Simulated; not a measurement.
# Doping TiC (Fm-3m) with electrons and holes, part 7 of 7

How do λ and ρ of TiC (Fm-3m) move with the band filling?

DFT PBE, scalar-relativistic, plane waves, PAW; PAW set soft_1.

So far, coupling constant λ: step 3 (electron–phonon run: q 4×4×4, k 12×12×12, scattering …) 0.207; step 7 (added electrons per cell 0.2) 0.338; step 8 (added electrons per cell -0.05) 0.155; step 9 (added electrons per cell 0.05) 0.234; step 10 (added electrons per cell -0.15) 0.198. Also resistivity at 300 K (μΩ cm): step 3 14.3; step 7 14.2; step 8 11.2; step 9 14.2; step 10 8.16. The relaxed cell has a = 4.333 Å (conventional setting).

## 11. Resistivity: 0.15 electrons added a cell on a uniform background (continued)

Resistivity, by row:

```
T (K)  ρ_xx (μΩ cm)     ρ_yy     ρ_zz  ρ by Ziman's lowest order, mean  ρ by relaxation times, mean  within 2 % of the coarser mesh
   50       0.05782  0.05782  0.05782                           0.1232                      0.06381                              no
   80        0.4479   0.4479   0.4479                           0.7221                       0.4266                             yes
  100        0.9905   0.9905   0.9905                            1.406                       0.8999                              no
  150         3.212    3.212    3.212                            3.936                        2.807                              no
  200          6.37     6.37     6.37                            7.311                        5.528                              no
  273         11.93    11.93    11.93                            12.93                        10.31                              no
  300         14.11    14.11    14.11                            15.08                        12.18                              no
  400          22.2     22.2     22.2                            23.05                        19.12                              no
  500         30.06    30.06    30.06                            30.88                         25.9                              no
  600         37.65    37.65    37.65                            38.57                        32.48                              no
```

By its own test the run is not converged in the mesh. λ = 0.307 and 14.1 μΩ cm at 300 K, against 0.207 and 14.3 in the neutral cell (+48.2 % and -1.1 %). The run's own test puts 10 % between its two finest meshes on the component of the resistivity at 300 K that moves most, more than that change; on the next coarser mesh the mean ρ changes by -8.9 % between the two runs, against -1.1 % on the finest. By the run's own test λ moves by 9 % between its two finest scattering meshes.

## 12. The variants together

Series, by row:

```
run                                               change                                level of theory  method  q mesh or supercell    k mesh  scattering mesh               smearing  volume (Å³/atom)  N(E_F) (states/eV/spin)  lambda  omega_log (meV)  rho 300 K (μΩ cm)  core-minutes  wall (s)
 c0                                                    -  PBE, scalar-relativistic, PAW; PAW set soft_1    dfpt                4x4x4  12x12x12         16x16x16  methfessel_paxton 0.2             10.17                   0.1454  0.2074            48.79              14.26           9.9        83
 c1       0.1 holes added a cell on a uniform background  PBE, scalar-relativistic, PAW; PAW set soft_1    dfpt                4x4x4  12x12x12         16x16x16  methfessel_paxton 0.2             10.17                   0.1604  0.1739            51.68              9.897            14       110
 c2   0.1 electrons added a cell on a uniform background  PBE, scalar-relativistic, PAW; PAW set soft_1    dfpt                4x4x4  12x12x12         16x16x16  methfessel_paxton 0.2             10.17                   0.1744  0.2644            47.37              14.01           9.9        84
 c3       0.2 holes added a cell on a uniform background  PBE, scalar-relativistic, PAW; PAW set soft_1    dfpt                4x4x4  12x12x12         16x16x16  methfessel_paxton 0.2             10.17                   0.2269   0.228            52.52              7.056            14       110
 c4   0.2 electrons added a cell on a uniform background  PBE, scalar-relativistic, PAW; PAW set soft_1    dfpt                4x4x4  12x12x12         16x16x16  methfessel_paxton 0.2             10.17                   0.2261  0.3377            45.68              14.21            10        87
 c5      0.05 holes added a cell on a uniform background  PBE, scalar-relativistic, PAW; PAW set soft_1    dfpt                4x4x4  12x12x12         16x16x16  methfessel_paxton 0.2             10.17                   0.1199  0.1552            50.65              11.23           9.8        83
 c6  0.05 electrons added a cell on a uniform background  PBE, scalar-relativistic, PAW; PAW set soft_1    dfpt                4x4x4  12x12x12         16x16x16  methfessel_paxton 0.2             10.17                   0.1554  0.2335            47.83              14.23           9.9        84
 c7      0.15 holes added a cell on a uniform background  PBE, scalar-relativistic, PAW; PAW set soft_1    dfpt                4x4x4  12x12x12         16x16x16  methfessel_paxton 0.2             10.17                   0.1904  0.1984            52.35               8.16            14       110
 c8  0.15 electrons added a cell on a uniform background  PBE, scalar-relativistic, PAW; PAW set soft_1    dfpt                4x4x4  12x12x12         16x16x16  methfessel_paxton 0.2             10.17                   0.2027  0.3073            46.67              14.11            10        85
```

## 13. Results

```
run                                             : PBE, q 4×4×4, k 12×12×12, scattering 16×16×16
coupling constant λ                             : 0.207
log mean phonon energy ħω_log                   : 48.8 meV
states at the Fermi level                       : 0.145 states/eV/spin/cell
resistivity at 300 K                            : 14.3 μΩ cm
Drude plasma energy                             : 3.54 eV
resistivity times mean free path                : 24.2 × 10⁻¹⁶ Ω m²
change between its two finest scattering meshes : λ 66 %, resistivity at 300 K 19 %
time of that run                                : 83 s
-0.2 electrons a cell: N(E_F), λ, ρ(300 K)      : 0.227 states/eV a spin, 0.228, 7.06 μΩ cm
-0.15 electrons a cell: N(E_F), λ, ρ(300 K)     : 0.190 states/eV a spin, 0.198, 8.16 μΩ cm
-0.1 electrons a cell: N(E_F), λ, ρ(300 K)      : 0.160 states/eV a spin, 0.174, 9.90 μΩ cm
-0.05 electrons a cell: N(E_F), λ, ρ(300 K)     : 0.120 states/eV a spin, 0.155, 11.2 μΩ cm
+0 electrons a cell: N(E_F), λ, ρ(300 K)        : 0.145 states/eV a spin, 0.207, 14.3 μΩ cm
+0.05 electrons a cell: N(E_F), λ, ρ(300 K)     : 0.155 states/eV a spin, 0.234, 14.2 μΩ cm
+0.1 electrons a cell: N(E_F), λ, ρ(300 K)      : 0.174 states/eV a spin, 0.264, 14.0 μΩ cm
+0.15 electrons a cell: N(E_F), λ, ρ(300 K)     : 0.203 states/eV a spin, 0.307, 14.1 μΩ cm
+0.2 electrons a cell: N(E_F), λ, ρ(300 K)      : 0.226 states/eV a spin, 0.338, 14.2 μΩ cm
```

Over the 9 runs that ended, ρ(300 K) of TiC (Fm-3m) spans 7.06 to 14.3 μΩ cm and λ 0.155 to 0.338; the run with 0.2 holes added a cell on a uniform background lies farthest from the median resistivity of 14.0 (-50 %). The cell is held at the neutral lattice, and the background stands in for dopants, which would also scatter. The coupling is weak (λ = 0.21), so phonons raise the electrons' mass at the Fermi surface by about 21 %, if this value holds on finer meshes. By the run's own test λ moves by 66 % between the two scattering meshes. The high-temperature form ρ = 2π k_B T λ_tr/(ħ ε₀ ω_p²) gives 21.3 μΩ cm along x at 300 K, against 14.3 from the Boltzmann equation; with λ this far from converged in the mesh, the gap between them says little. By their share in the modes' patterns, C atoms take 58 % of λ. The three lowest branches give 40 % of λ. By the run's own test, which takes the component that moves most, the resistivity at 300 K moves by 19 % between its two finest scattering meshes, so it is not converged. In the run quoted no mode is imaginary at the wavevectors of the 4×4×4 mesh; wavevectors off that mesh are interpolated. Only scattering by harmonic phonons counts; impurities, grain boundaries and thermal expansion are left out. The phonon runs are not spin-polarised.

Cost of the run (DFPT phonons and electron-phonon coupling, PBE, TiC, 2 atoms, charge -0.15, k-mesh 12×12×12, cutoff 420 eV, q-mesh 4×4×4, dense mesh 16×16×16): 85 s of wall time on 8 threads of AMD EPYC 9B14 (Zen 4), shared host.

[Logs are printed without paths, hosts, clocks, repeated set-up lines and the standing remarks that a program may print on its own settings, such as how far it seeks lower states.]

[Hosts, paths, dates, database ids (printed as entryN), source tags and the programs' standing remarks are cut or masked in the printed files.]
